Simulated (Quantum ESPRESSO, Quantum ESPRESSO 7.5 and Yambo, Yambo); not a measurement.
**A GW chain in Yambo: MoSe2 (P6_3/mmc)**

Wanted: ground state, empty states, screening and self-energy for MoSe2 (P6_3/mmc).

Program: Quantum ESPRESSO 7.5 and Yambo 5.3.0. Level of theory: PBE and many-body steps on it, plane waves. Results are calculated unless marked as measured.

The database entry behind the starting cell has ideal inner coordinates that were not refined, so it need not match the best structure at ambient conditions.

## 1. Set-up

It takes space group P6_3/mmc (No. 194, hexagonal). The conventional cell has a = 3.288 Å, b = 3.288 Å, c = 12.900 Å, α = 90.00°, β = 90.00°, γ = 120.00°. Mo has 6 Se at 2.53 Å nearest. Nearest to Se lie 3 Mo at 2.53 Å. Farther neighbours and most contacts between anions are not listed.

Geometry: measured (diffraction); atoms relaxed with PBE. The runs that relaxed it are not among those shown.

## 2. Ground state

This step: Quantum ESPRESSO 7.5; DFT, PBE, plane waves, norm-conserving pseudopotentials.

The ground-state density comes first.

The input, pw.in:

```
&control
  calculation = 'scf'
  prefix = 'x'
  outdir = 'o'
  pseudo_dir = 'pseudo'
/
&system
  ibrav = 0
  nat = 6
  ntyp = 2
  ecutwfc = 104.0
  nbnd = 69
  force_symmorphic = .true.
/
&electrons
  conv_thr = 1e-10
  electron_maxstep = 80
  mixing_beta = 0.5
/
ATOMIC_SPECIES
  Mo 95.95 Mo.upf
  Se 78.971 Se.upf
CELL_PARAMETERS angstrom
  3.2880000000 0.0000000000 0.0000000000
  -1.6440000000 2.8474915276 0.0000000000
  0.0000000000 0.0000000000 12.9000000000
ATOMIC_POSITIONS crystal
  Mo 0.3333333333 0.6666666667 0.2500000000
  Mo 0.6666666667 0.3333333333 0.7500000000
  Se 0.3333333333 0.6666666667 0.6202353616
  Se 0.6666666667 0.3333333333 0.1202353616
  Se 0.3333333333 0.6666666667 0.8797646383
  Se 0.6666666667 0.3333333333 0.3797646384
K_POINTS automatic
  6 6 2 0 0 0
```

Command:

```sh
> OMP_NUM_THREADS=1 mpirun -n 8 pw.x -nk 8 -in pw.in > pw.out
```

Output:

```text
Program PWSCF v.7.5 starts

     This program is part of the open-source Quantum ESPRESSO suite
     for quantum simulation of materials; please cite
         "P. Giannozzi et al., J. Phys.:Condens. Matter 21 395502 (2009);
         "P. Giannozzi et al., J. Phys.:Condens. Matter 29 465901 (2017);
         "P. Giannozzi et al., J. Chem. Phys. 152 154105 (2020);
     in publications or presentations arising from this work. More details at
     Message from routine setup:
     using ibrav=0 with symmetry is DISCOURAGED, use correct ibrav instead

     G-vector sticks info

     bravais-lattice index     =            0
     lattice parameter (alat)  =       6.2134  a.u.
     unit-cell volume          =     815.0431 (a.u.)^3
     number of atoms/cell      =            6
     number of atomic types    =            2
     number of electrons       =       124.00
     number of Kohn-Sham states=           69
     kinetic-energy cutoff     =     104.0000  Ry
     charge density cutoff     =     416.0000  Ry
     scf convergence threshold =      1.0E-10
     mixing beta               =       0.5000
     number of iterations used =            8  plain     mixing
     Exchange-correlation= PBE
                           (   1   4   3   4   0   0   0)

     celldm(1)=   6.213419  celldm(2)=   0.000000  celldm(3)=   0.000000
     celldm(4)=   0.000000  celldm(5)=   0.000000  celldm(6)=   0.000000

     crystal axes: (cart. coord. in units of alat)
               a(1) = (   1.000000   0.000000   0.000000 )
               a(2) = (  -0.500000   0.866025   0.000000 )
               a(3) = (   0.000000   0.000000   3.923358 )

     reciprocal axes: (cart. coord. in units 2 pi/alat)
               b(1) = (  1.000000  0.577350 -0.000000 )
               b(2) = (  0.000000  1.154701  0.000000 )
               b(3) = (  0.000000 -0.000000  0.254884 )
     Pseudo is Norm-conserving + core correction, Zval = 14.0
     Generated using ONCVPSP code by D. R. Hamann
     Using radial grid of 1640 points,  6 beta functions with:
     Pseudo is Norm-conserving + core correction, Zval = 24.0
     Generated using ONCVPSP code by D. R. Hamann
     Using radial grid of 1214 points,  6 beta functions with:
     Mo               14.00    95.95000     Mo( 1.00)
     Se               24.00    78.97100     Se( 1.00)

     12 Sym. Ops., with inversion, found

   Cartesian axes

     site n.     atom                  positions (alat units)
         1        Mo     tau(   1) = (  -0.0000000   0.5773503   0.9808394  )
         2        Mo     tau(   2) = (   0.5000000   0.2886751   2.9425182  )
         3        Se     tau(   3) = (  -0.0000000   0.5773503   2.4334052  )
         4        Se     tau(   4) = (   0.5000000   0.2886751   0.4717263  )
         5        Se     tau(   5) = (  -0.0000000   0.5773503   3.4516313  )
         6        Se     tau(   6) = (   0.5000000   0.2886751   1.4899525  )

     number of k points=    14
                       cart. coord. in units 2pi/alat
        k(    1) = (   0.0000000   0.0000000   0.0000000), wk =   0.0277778
        k(    2) = (   0.0000000   0.0000000  -0.1274419), wk =   0.0277778
        k(    3) = (   0.0000000   0.1924501   0.0000000), wk =   0.1666667
        k(    4) = (   0.0000000   0.1924501  -0.1274419), wk =   0.1666667
        k(    5) = (   0.0000000   0.3849002   0.0000000), wk =   0.1666667
        k(    6) = (   0.0000000   0.3849002  -0.1274419), wk =   0.1666667
        k(    7) = (   0.0000000  -0.5773503   0.0000000), wk =   0.0833333
        k(    8) = (   0.0000000  -0.5773503  -0.1274419), wk =   0.0833333
        k(    9) = (   0.1666667   0.2886751   0.0000000), wk =   0.1666667
        k(   10) = (   0.1666667   0.2886751  -0.1274419), wk =   0.1666667
        k(   11) = (   0.1666667   0.4811252   0.0000000), wk =   0.3333333
        k(   12) = (   0.1666667   0.4811252  -0.1274419), wk =   0.3333333
        k(   13) = (   0.3333333   0.5773503   0.0000000), wk =   0.0555556
        k(   14) = (   0.3333333   0.5773503  -0.1274419), wk =   0.0555556

     Dense  grid:   116841 G-vectors     FFT dimensions: (  45,  45, 160)

     Initial potential from superposition of free atoms

     starting charge     123.9968, renormalised to     124.0000
     Starting wfcs are   72 randomized atomic wfcs

     per-process dynamical memory:   125.0 Mb

     Self-consistent Calculation

     iteration #  1     ecut=   104.00 Ry     beta= 0.50

     Threshold (ethr) on eigenvalues was too large:
     Diagonalizing with lowered threshold

     total energy              =   -2987.27710821 Ry
     estimated scf accuracy    <       0.59183391 Ry

     iteration #  2     ecut=   104.00 Ry     beta= 0.50

     total energy              =   -2987.13496627 Ry
     estimated scf accuracy    <       2.50211906 Ry

     iteration #  3     ecut=   104.00 Ry     beta= 0.50

     total energy              =   -2987.49939919 Ry
     estimated scf accuracy    <       0.08914457 Ry

     iteration #  4     ecut=   104.00 Ry     beta= 0.50

     total energy              =   -2987.50504296 Ry
     estimated scf accuracy    <       0.00580493 Ry

     iteration #  5     ecut=   104.00 Ry     beta= 0.50

     total energy              =   -2987.50607724 Ry
     estimated scf accuracy    <       0.00196079 Ry

     iteration #  6     ecut=   104.00 Ry     beta= 0.50

     total energy              =   -2987.50621701 Ry
     estimated scf accuracy    <       0.00053037 Ry

     iteration #  7     ecut=   104.00 Ry     beta= 0.50

     total energy              =   -2987.50627619 Ry
     estimated scf accuracy    <       0.00009515 Ry

     iteration #  8     ecut=   104.00 Ry     beta= 0.50

     total energy              =   -2987.50627921 Ry
     estimated scf accuracy    <       0.00001048 Ry

     iteration #  9     ecut=   104.00 Ry     beta= 0.50

     total energy              =   -2987.50628118 Ry
     estimated scf accuracy    <       0.00000087 Ry

     iteration # 10     ecut=   104.00 Ry     beta= 0.50

     total energy              =   -2987.50628124 Ry
     estimated scf accuracy    <       0.00000006 Ry

     iteration # 11     ecut=   104.00 Ry     beta= 0.50

     total energy              =   -2987.50628125 Ry
     estimated scf accuracy    <          2.2E-09 Ry

     iteration # 12     ecut=   104.00 Ry     beta= 0.50

     total energy              =   -2987.50628125 Ry
     estimated scf accuracy    <          1.4E-10 Ry

     iteration # 13     ecut=   104.00 Ry     beta= 0.50

     End of self-consistent calculation

          k = 0.0000 0.0000 0.0000 ( 14581 PWs)   bands (ev):

  -194.5484-194.5484-194.5484-194.5484-134.0470-134.0470-134.0470-134.0470
  -134.0470-134.0470-134.0470-134.0470-133.9988-133.9988-133.9988-133.9988
   -47.6119 -47.6119 -34.2403 -34.2403 -34.2403 -34.2403 -34.2400 -34.2400
   -34.2400 -34.2400 -34.1989 -34.1989 -34.1986 -34.1986 -34.1980 -34.1980
   -34.1977 -34.1977 -34.1836 -34.1832 -34.1815 -34.1812 -21.7761 -21.7760
   -21.5788 -21.5788 -21.5788 -21.5788  -1.2498  -0.9353  -0.3355   0.1298
     7.1142   8.2967  10.1564  11.0942  11.0942  11.1117  11.1117  12.0668
    12.0668  12.1182  12.1182  12.4608  12.8086  13.5667  16.0601  16.0601
    16.1352  16.1352  16.2130  16.2130  16.4276

          k = 0.0000 0.0000-0.1274 ( 14564 PWs)   bands (ev):

  -194.5484-194.5484-194.5484-194.5484-134.0470-134.0470-134.0470-134.0470
  -134.0470-134.0470-134.0470-134.0470-133.9988-133.9988-133.9988-133.9988
   -47.6119 -47.6119 -34.2403 -34.2403 -34.2403 -34.2403 -34.2400 -34.2400
   -34.2400 -34.2400 -34.1988 -34.1988 -34.1988 -34.1988 -34.1978 -34.1978
   -34.1978 -34.1978 -34.1834 -34.1834 -34.1814 -34.1814 -21.7760 -21.7760
   -21.5788 -21.5788 -21.5788 -21.5788  -1.1259  -1.1259  -0.0716  -0.0716
[...]
16.0776  16.0776  16.3400  16.3400  16.3400

          k = 0.0000 0.1925 0.0000 ( 14561 PWs)   bands (ev):

  -194.5484-194.5484-194.5484-194.5484-134.0470-134.0470-134.0470-134.0470
  -134.0470-134.0470-134.0470-134.0470-133.9988-133.9988-133.9988-133.9988
[...]
-34.2389 -34.2389 -34.1991 -34.1990 -34.1987 -34.1987 -34.1986 -34.1983
   -34.1981 -34.1978 -34.1830 -34.1828 -34.1810 -34.1807 -21.7614 -21.7614
   -21.6462 -21.6462 -21.5942 -21.5942  -0.8726  -0.5693  -0.1053   0.3145
     7.5595   8.7186   9.7605  10.1887  10.2720  10.9071  11.4460  11.4915
    11.5186  11.5915  11.9338  12.4914  12.7761  12.9329  15.1492  15.5006
    15.6918  15.7108  15.8927  15.9710  16.4510

          k = 0.0000 0.1925-0.1274 ( 14566 PWs)   bands (ev):

     [... further k-points ...]

     highest occupied, lowest unoccupied level (ev):    13.5667   14.4100

!    total energy              =   -2987.50628125 Ry
     estimated scf accuracy    <          2.3E-12 Ry

     The total energy is the sum of the following terms:
     one-electron contribution =   -2433.06005365 Ry
     hartree contribution      =    1141.59385716 Ry
     xc contribution           =    -272.18382480 Ry
     ewald contribution        =   -1423.85625995 Ry

     convergence has been achieved in  13 iterations

     XML data file, charge density, pseudopotentials, collected wavefunctions

=------------------------------------------------------------------------------=
   JOB DONE.
=------------------------------------------------------------------------------=
```

It took 66 s on 8 MPI ranks of Arm Neoverse V2, shared host; peak memory 1.7 GiB.

Numbers from this step:

```
total energy               : -40647.0937 eV
gap                        : 0.8434 eV
k of the valence top       : 0, 0, 0
k of the conduction bottom : 0.1667, 0.1667, 0
least direct gap           : 1.442 eV
```

The gap is indirect, with the least direct gap 0.60 eV higher.

## 3. Bands along the symmetry lines

The cheap functional maps the bands first; the places of the edges decide which points the dearer methods must see.

The input, pw.in:

```
&control
  calculation = 'bands'
  prefix = 'x'
  outdir = 'o'
  pseudo_dir = 'pseudo'
/
&system
  ibrav = 0
  nat = 6
  ntyp = 2
  ecutwfc = 104.0
  nbnd = 68
  force_symmorphic = .true.
/
&electrons
  conv_thr = 1e-9
  electron_maxstep = 80
  diago_full_acc = .true.
  diago_thr_init = 5e-6
/
ATOMIC_SPECIES
  Mo 95.95 Mo.upf
  Se 78.971 Se.upf
CELL_PARAMETERS angstrom
  3.2880000000 0.0000000000 0.0000000000
  -1.6440000000 2.8474915276 0.0000000000
  0.0000000000 0.0000000000 12.9000000000
ATOMIC_POSITIONS crystal
  Mo 0.3333333333 0.6666666667 0.2500000000
  Mo 0.6666666667 0.3333333333 0.7500000000
  Se 0.3333333333 0.6666666667 0.6202353616
  Se 0.6666666667 0.3333333333 0.1202353616
  Se 0.3333333333 0.6666666667 0.8797646383
  Se 0.6666666667 0.3333333333 0.3797646384
K_POINTS crystal
  75
  0.00000000 0.00000000 0.00000000 1
  0.06250000 0.00000000 0.00000000 1
  0.12500000 0.00000000 0.00000000 1
  0.18750000 0.00000000 0.00000000 1
  0.25000000 0.00000000 0.00000000 1
  0.31250000 0.00000000 0.00000000 1
  0.37500000 0.00000000 0.00000000 1
  0.43750000 0.00000000 0.00000000 1
  0.50000000 0.00000000 0.00000000 1
  0.47916667 0.04166667 0.00000000 1
  0.45833333 0.08333333 0.00000000 1
  0.43750000 0.12500000 0.00000000 1
  0.41666666 0.16666666 0.00000000 1
  0.39583333 0.20833333 0.00000000 1
  0.37500000 0.25000000 0.00000000 1
  0.35416666 0.29166666 0.00000000 1
  0.33333333 0.33333333 0.00000000 1
  0.29166666 0.29166666 0.00000000 1
  0.25000000 0.25000000 0.00000000 1
  0.20833333 0.20833333 0.00000000 1
  0.16666666 0.16666666 0.00000000 1
  0.12500000 0.12500000 0.00000000 1
  0.08333333 0.08333333 0.00000000 1
  0.04166667 0.04166667 0.00000000 1
  0.00000000 0.00000000 0.00000000 1
  0.00000000 0.00000000 0.06250000 1
  0.00000000 0.00000000 0.12500000 1
  0.00000000 0.00000000 0.18750000 1
  0.00000000 0.00000000 0.25000000 1
  0.00000000 0.00000000 0.31250000 1
  0.00000000 0.00000000 0.37500000 1
  0.00000000 0.00000000 0.43750000 1
  0.00000000 0.00000000 0.50000000 1
  0.06250000 0.00000000 0.50000000 1
  0.12500000 0.00000000 0.50000000 1
  0.18750000 0.00000000 0.50000000 1
  0.25000000 0.00000000 0.50000000 1
  0.31250000 0.00000000 0.50000000 1
  0.37500000 0.00000000 0.50000000 1
  0.43750000 0.00000000 0.50000000 1
  0.50000000 0.00000000 0.50000000 1
  0.47916667 0.04166667 0.50000000 1
  0.45833333 0.08333333 0.50000000 1
  0.43750000 0.12500000 0.50000000 1
  0.41666666 0.16666666 0.50000000 1
  0.39583333 0.20833333 0.50000000 1
  0.37500000 0.25000000 0.50000000 1
  0.35416666 0.29166666 0.50000000 1
  0.33333333 0.33333333 0.50000000 1
  0.29166666 0.29166666 0.50000000 1
  0.25000000 0.25000000 0.50000000 1
  0.20833333 0.20833333 0.50000000 1
  0.16666666 0.16666666 0.50000000 1
  0.12500000 0.12500000 0.50000000 1
  0.08333333 0.08333333 0.50000000 1
  0.04166667 0.04166667 0.50000000 1
  0.00000000 0.00000000 0.50000000 1
  0.50000000 0.00000000 0.50000000 1
  0.50000000 0.00000000 0.43750000 1
  0.50000000 0.00000000 0.37500000 1
  0.50000000 0.00000000 0.31250000 1
  0.50000000 0.00000000 0.25000000 1
  0.50000000 0.00000000 0.18750000 1
  0.50000000 0.00000000 0.12500000 1
  0.50000000 0.00000000 0.06250000 1
  0.50000000 -0.00000000 0.00000000 1
  0.33333333 0.33333333 0.50000000 1
  0.33333333 0.33333333 0.43750000 1
  0.33333333 0.33333333 0.37500000 1
  0.33333333 0.33333333 0.31250000 1
  0.33333333 0.33333333 0.25000000 1
  0.33333333 0.33333333 0.18750000 1
  0.33333333 0.33333333 0.12500000 1
  0.33333333 0.33333333 0.06250000 1
  0.33333333 0.33333333 0.00000000 1
```

Output:

```text
[banner, memory and clock lines left out]
Program PWSCF v.7.5 starts

     Atomic positions and unit cell read from directory:
     o/x.save/

     Message from routine setup:
     using ibrav=0 with symmetry is DISCOURAGED, use correct ibrav instead

     G-vector sticks info

     bravais-lattice index     =            0
     lattice parameter (alat)  =       6.2134  a.u.
     unit-cell volume          =     815.0431 (a.u.)^3
     number of atoms/cell      =            6
     number of atomic types    =            2
     number of electrons       =       124.00
     number of Kohn-Sham states=           68
     kinetic-energy cutoff     =     104.0000  Ry
     charge density cutoff     =     416.0000  Ry
     Exchange-correlation= PBE
                           (   1   4   3   4   0   0   0)

     celldm(1)=   6.213419  celldm(2)=   0.000000  celldm(3)=   0.000000
     celldm(4)=   0.000000  celldm(5)=   0.000000  celldm(6)=   0.000000

     crystal axes: (cart. coord. in units of alat)
               a(1) = (   1.000000   0.000000   0.000000 )
               a(2) = (  -0.500000   0.866025   0.000000 )
               a(3) = (   0.000000   0.000000   3.923358 )

     reciprocal axes: (cart. coord. in units 2 pi/alat)
               b(1) = (  1.000000  0.577350 -0.000000 )
               b(2) = (  0.000000  1.154701  0.000000 )
               b(3) = (  0.000000 -0.000000  0.254884 )
     Pseudo is Norm-conserving + core correction, Zval = 14.0
     Generated using ONCVPSP code by D. R. Hamann
     Using radial grid of 1640 points,  6 beta functions with:
     Pseudo is Norm-conserving + core correction, Zval = 24.0
     Generated using ONCVPSP code by D. R. Hamann
     Using radial grid of 1214 points,  6 beta functions with:
     Mo               14.00    95.95000     Mo( 1.00)
     Se               24.00    78.97100     Se( 1.00)

     12 Sym. Ops., with inversion, found

   Cartesian axes

     site n.     atom                  positions (alat units)
         1        Mo     tau(   1) = (  -0.0000000   0.5773503   0.9808394  )
         2        Mo     tau(   2) = (   0.5000000   0.2886751   2.9425182  )
         3        Se     tau(   3) = (  -0.0000000   0.5773503   2.4334052  )
         4        Se     tau(   4) = (   0.5000000   0.2886751   0.4717263  )
         5        Se     tau(   5) = (  -0.0000000   0.5773503   3.4516313  )
         6        Se     tau(   6) = (   0.5000000   0.2886751   1.4899525  )

     number of k points=    75
                       cart. coord. in units 2pi/alat
        k(    1) = (   0.0000000   0.0000000   0.0000000), wk =   0.0266667
        k(    2) = (   0.0625000   0.0360844   0.0000000), wk =   0.0266667
        k(    3) = (   0.1250000   0.0721688   0.0000000), wk =   0.0266667
[...]
[... 63 further rows ...]
        k(   74) = (   0.3333333   0.5773503   0.0159302), wk =   0.0266667
        k(   75) = (   0.3333333   0.5773503   0.0000000), wk =   0.0266667

     Dense  grid:   116841 G-vectors     FFT dimensions: (  45,  45, 160)

     The potential is recalculated from file :
     o/x.save/charge-density

     Starting wfcs are   72 randomized atomic wfcs

     Band Structure Calculation

     End of band structure calculation

          k = 0.0000 0.0000 0.0000 ( 14581 PWs)   bands (ev):

  -194.5484-194.5484-194.5484-194.5484-134.0470-134.0470-134.0470-134.0470
  -134.0470-134.0470-134.0470-134.0470-133.9988-133.9988-133.9988-133.9988
   -47.6119 -47.6119 -34.2403 -34.2403 -34.2403 -34.2403 -34.2400 -34.2400
   -34.2400 -34.2400 -34.1989 -34.1989 -34.1986 -34.1986 -34.1980 -34.1980
   -34.1977 -34.1977 -34.1836 -34.1832 -34.1815 -34.1812 -21.7761 -21.7760
[...]
16.1353  16.1358  16.2130  16.2135

          k = 0.0625 0.0361 0.0000 ( 14579 PWs)   bands (ev):

  -194.5484-194.5484-194.5484-194.5484-134.0470-134.0470-134.0470-134.0470
[...]
16.0636  16.1188  16.1308  16.1474

          k = 0.1250 0.0722 0.0000 ( 14567 PWs)   bands (ev):

[...]
15.8074  15.8443  15.8830  16.1499

[...]
k = 0.3333 0.5774 0.0159 ( 14649 PWs)   bands (ev):

[...]
15.1981  16.2417  16.2417  16.2527

          k = 0.3333 0.5774 0.0000 ( 14634 PWs)   bands (ev):

  -194.5484-194.5484-194.5484-194.5484-134.0470-134.0470-134.0470-134.0470
  -134.0470-134.0470-134.0470-134.0470-133.9988-133.9988-133.9988-133.9988
[...]
8.0004   8.2189   8.5316   8.5316   9.0063   9.3325   9.8213   9.8213
     9.9591   9.9591  11.1944  11.1944  13.0977  13.3089  14.7506  14.7506
    15.1889  16.2397  16.2398  16.2660

     XML data file, pseudopotentials, collected wavefunctions
```

Wall time 58 s (8 MPI ranks); peak memory 1.5 GiB; 7.2 min of CPU time.

This step gave:

| Property | Result |
| --- | --- |
| gap | 0.8434 eV |
| k of the valence top | 0, 0, 0 |
| k of the conduction bottom | 0.1667, 0.1667, 0 |
| least direct gap | 1.442 eV |

The gap is 0.843 eV, as in the run before at this level.

The electronic bands at the labelled points (eV, zero at the top of the highest filled band):

```csv
point,band 59,band 60,band 61,band 62,band 63,band 64,band 65,band 66
Γ,-1.45,-1.11,-0.76,0.00,2.49,2.49,2.57,2.57
halfway,-1.68,-1.31,-1.27,-1.14,1.18,1.77,1.99,2.03
M,-1.17,-1.13,-1.07,-0.86,1.58,1.62,1.83,2.17
halfway,-2.51,-2.05,-0.73,-0.51,1.45,1.59,2.16,2.23
K,-2.37,-2.37,-0.47,-0.26,1.18,1.18,1.62,2.67
halfway,-1.44,-1.30,-1.12,-1.07,0.84,1.71,1.71,1.76
Γ,-1.45,-1.11,-0.76,0.00,2.49,2.49,2.57,2.57
halfway,-1.46,-1.46,-0.44,-0.04,2.50,2.50,2.54,2.54
A,-1.47,-1.47,-0.17,-0.17,2.51,2.51,2.51,2.51
halfway,-1.72,-1.72,-1.14,-1.14,1.51,1.51,1.89,1.89
L,-1.11,-1.11,-1.00,-1.00,1.60,1.60,2.01,2.01
halfway,-2.33,-2.33,-0.62,-0.62,1.53,1.53,2.20,2.20
H,-2.57,-2.57,-0.38,-0.38,1.19,1.19,2.11,2.11
halfway,-1.44,-1.44,-1.09,-1.09,1.19,1.19,1.85,1.85
A,-1.47,-1.47,-0.17,-0.17,2.51,2.51,2.51,2.51
jump to L,-1.11,-1.11,-1.00,-1.00,1.60,1.60,2.01,2.01
halfway,-1.15,-1.09,-1.08,-0.90,1.58,1.62,1.88,2.13
M,-1.17,-1.13,-1.07,-0.86,1.58,1.62,1.83,2.17
jump to H,-2.57,-2.57,-0.38,-0.38,1.19,1.19,2.11,2.11
halfway,-2.46,-2.46,-0.45,-0.30,1.19,1.19,1.76,2.51
K,-2.37,-2.37,-0.47,-0.26,1.18,1.18,1.62,2.67
```

(Continued in part 2 of 3.)

[Paths, hosts, dates, memory and timing lines, banners, echoed tables and standing remarks are left out of the program output.]

[Logs are printed without paths, hosts, clocks, repeated set-up lines and the standing remarks that a program may print on its own settings, such as how far it seeks lower states.]

[Runs of the session that timed out or met a known fault of the program may be left out.]

[Hosts, paths, dates, database ids (printed as entryN), source tags and the programs' standing remarks are cut or masked in the printed files.]
